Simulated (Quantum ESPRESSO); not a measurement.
Entries from a set of simulations; values are calculated unless marked as measured.

## Ti K ELNES/XANES of CaTiO3 (perovskite at 1598 K, I4/mcm) from DFT

The structure is tetragonal, space group I4/mcm (No. 140). Conventional cell: a = 5.498 Å, b = 5.498 Å, c = 7.783 Å, α = 90.00°, β = 90.00°, γ = 90.00°. Nearest to Ti lie 6 O at 1.95 Å. Nearest to Ca lie 12 O at 2.63 to 2.87 Å. Nearest to O lie 2 Ti at 1.95 Å and 4 Ca at 2.63 to 2.87 Å. O has 2 Ti at 1.95 Å and 4 Ca at 2.75 Å nearest. Farther neighbours and most contacts between anions are not listed.

- method: X-ray absorption near-edge structure, plane-wave PAW PBEsol, one-electron final states by a Lanczos continued fraction (and 3 further levels or steps)
- program: Quantum ESPRESSO 7.5
- settings of one run: absorber element Ti, edge K, core hole FCH, operator dipole, 5×5×5 k-mesh, broadening Lorentzian half width 0.4 eV, core width tabulated 0.94 eV, cutoff 47 Ry, hole distance 5.498 Å
- notes: The holes are only 5.5 Å apart, so the shape is probably not converged with cell size; no larger cell was run here. The structure is a published determination, not relaxed.
- absorber and edge: Ti K, atom 1 of the ground-state input (counted from 1)
- surroundings: 6 O at 1.95 Å (octahedral, site symmetry 4/m)
- highest intensity below 24 eV: 15.5 eV above the zero, height 5.02
- photon energy of the zero, with the added terms: 4956.2 eV (raw 4979.0 eV; PBEsol puts this hole about 6 eV below PBE, itself good to a few eV)

The Ti K edge of atom 1, with 6 O at 1.95 Å (octahedral, site symmetry 4/m), has its highest intensity of the first 24 eV at 15.5 eV above the zero, near 4972 eV in photon energy (PBEsol puts this hole about 6 eV below PBE, itself good to a few eV), 5.0 times the mean level of the first 20 eV (Lorentzian half width 0.4 eV). With each curve scaled to its own mean, the area from −2 to 6 eV with the hole is 0.9 against 1.4, and the centre of weight from −1 to 20 eV moves by +0.9 eV (first and strongest maxima below 20 eV: 4.2 eV (0.44) and 13.9 eV (4.29) without the hole, 5.9 eV (0.66) and 15.5 eV (5.02) with it), while the pattern of peaks shifts by +1.2 eV: the weight at the onset falls. The hole also narrows the gap from 1.8 to 0.6 eV by pulling down the level that sets the zero, so features seem to sit higher above it.

Measured cost of this study's runs, whether or not they are used above (PBEsol, CaTiO3, 10 atoms), on shared hosts:

| program | run | k-mesh | cutoff | core hole | hardware | wall time |
| --- | --- | --- | --- | --- | --- | --- |
| Quantum ESPRESSO's pw.x | SCF | 7×7×7 | 47 Ry | – | 4 MPI ranks of Arm Neoverse V1 | 3 min |
| Quantum ESPRESSO's xspectra.x | absorption spectrum | 5×5×5 | 47 Ry | – | 4 MPI ranks of Arm Neoverse V1 | 2.8 min |
| Quantum ESPRESSO's xspectra.x | a stored spectrum broadened anew | 5×5×5 | 47 Ry | – | 1 thread of Arm Neoverse V1 | 4.1 s |
| Quantum ESPRESSO's pw.x | SCF | 5×5×5 | 47 Ry | – | 4 MPI ranks of Arm Neoverse V1 | 96 s |
| Quantum ESPRESSO's ld1.x | pseudopotential | – | – | FCH | 1 thread of Arm Neoverse V1 | 0.81 s |
| Quantum ESPRESSO's pw.x | SCF | 5×5×5 | 47 Ry | FCH | 4 MPI ranks of Arm Neoverse V1 | 1.7 min |
| Quantum ESPRESSO's xspectra.x | absorption spectrum | 5×5×5 | 47 Ry | FCH | 4 MPI ranks of Arm Neoverse V1 | 2.8 min |
| Quantum ESPRESSO's xspectra.x | a stored spectrum broadened anew | 5×5×5 | 47 Ry | FCH | 1 thread of Arm Neoverse V1 | 4.1 s |
| Quantum ESPRESSO's pw.x | SCF | 5×5×5 | 47 Ry | XCH | 4 MPI ranks of Arm Neoverse V1 | 1.7 min |
| Quantum ESPRESSO's ld1.x | pseudopotential | – | – | HCH | 1 thread of Arm Neoverse V1 | 0.8 s |
| Quantum ESPRESSO's pw.x | SCF | 5×5×5 | 47 Ry | HCH | 4 MPI ranks of Arm Neoverse V1 | 1.8 min |
| Quantum ESPRESSO's xspectra.x | absorption spectrum | 5×5×5 | 47 Ry | HCH | 4 MPI ranks of Arm Neoverse V1 | 2.8 min |

Each time is that of one step. Some steps read the files of earlier runs, which need not all be listed here.

[Hosts, paths, dates, database ids (printed as entryN), source tags and the programs' standing remarks are cut or masked in the printed files.]

[Lists of maxima count a maximum above −3 eV only where it reaches 4 % of the highest in the window and stands out from its surroundings by 2 % of it (1.5 % where it reaches 55 %); shoulders and weaker maxima are passed over, and of the rest the first, up to two pre-edge ones and the few strongest are named.]
